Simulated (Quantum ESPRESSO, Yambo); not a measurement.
BAs (F-43m), treated twice.

It takes space group F-43m (No. 216, cubic). The conventional cell has a = 4.777 Å, b = 4.777 Å, c = 4.777 Å, α = 90.00°, β = 90.00°, γ = 90.00°. Nearest to B lie 4 As at 2.07 Å. Nearest to As lie 4 B at 2.07 Å. Farther neighbours are not listed.

```
B As
1.0
     0.00000    2.38850    2.38850
     2.38850    0.00000    2.38850
     2.38850    2.38850    0.00000
B As
1 1
Direct
  0.00000 0.00000 0.00000
  0.25000 0.25000 0.25000
```

The cell and positions come from the Crystallography Open Database and are kept as given unless a step says otherwise.

The first (Yambo, G0W0 on PBE, norm-conserving files, 6×6×6 mesh, 80 bands, screening to 142.9 eV, Godby-Needs plasmon pole) moved the gap on the mesh from 1.29 eV to 2.15 eV.

Q: What gap does the second give (Yambo, G0W0 on PBE with spin-orbit coupling, norm-conserving files, 6×6×6 mesh, 68 bands, screening to 88.4 eV, Godby-Needs plasmon pole)?

1.97 eV, that is −0.18 eV from the first. Spin-orbit coupling splits the edge states.

In the G0W0 run levels were corrected at 2 k points alone, so a gap called «on the mesh» is the least over those, and an edge elsewhere would be missed.

A denser mesh or path gives a starting gap of 1.14 eV: the GW mesh misses a band edge, so its gaps are not the fundamental one.

Measured cost of this study's runs, whether or not they are used above (BAs, 2 atoms, cutoff 76 Ry), all on 4 MPI ranks of Arm Neoverse V1, shared host:

| program | run | level | k-mesh | bands | wall time |
| --- | --- | --- | --- | --- | --- |
| Quantum ESPRESSO's pw.x | SCF | PBE | 8×8×8 | – | 4.4 s |
| Quantum ESPRESSO's pw.x | states at fixed density | PBE | 6×6×6 | 80 | 5 s |
| Quantum ESPRESSO's pw.x | SCF | PBE, spin-orbit | 8×8×8 | – | 16 s |
| Quantum ESPRESSO's pw.x | states at fixed density | PBE, spin-orbit | 6×6×6 | 160 | 24 s |

Each time is that of one step. Some steps read the files of earlier runs, which need not all be listed here.

[Paths, hosts, dates, memory and timing lines, banners, echoed tables and standing remarks are left out of the program output.]

[Logs are printed without paths, hosts, clocks, repeated set-up lines and the standing remarks that a program may print on its own settings, such as how far it seeks lower states.]

[Runs of the session that timed out or met a known fault of the program may be left out.]

[Hosts, paths, dates, database ids (printed as entryN), source tags and the programs' standing remarks are cut or masked in the printed files.]

[This study's Quantum ESPRESSO runs used version 7.5.]
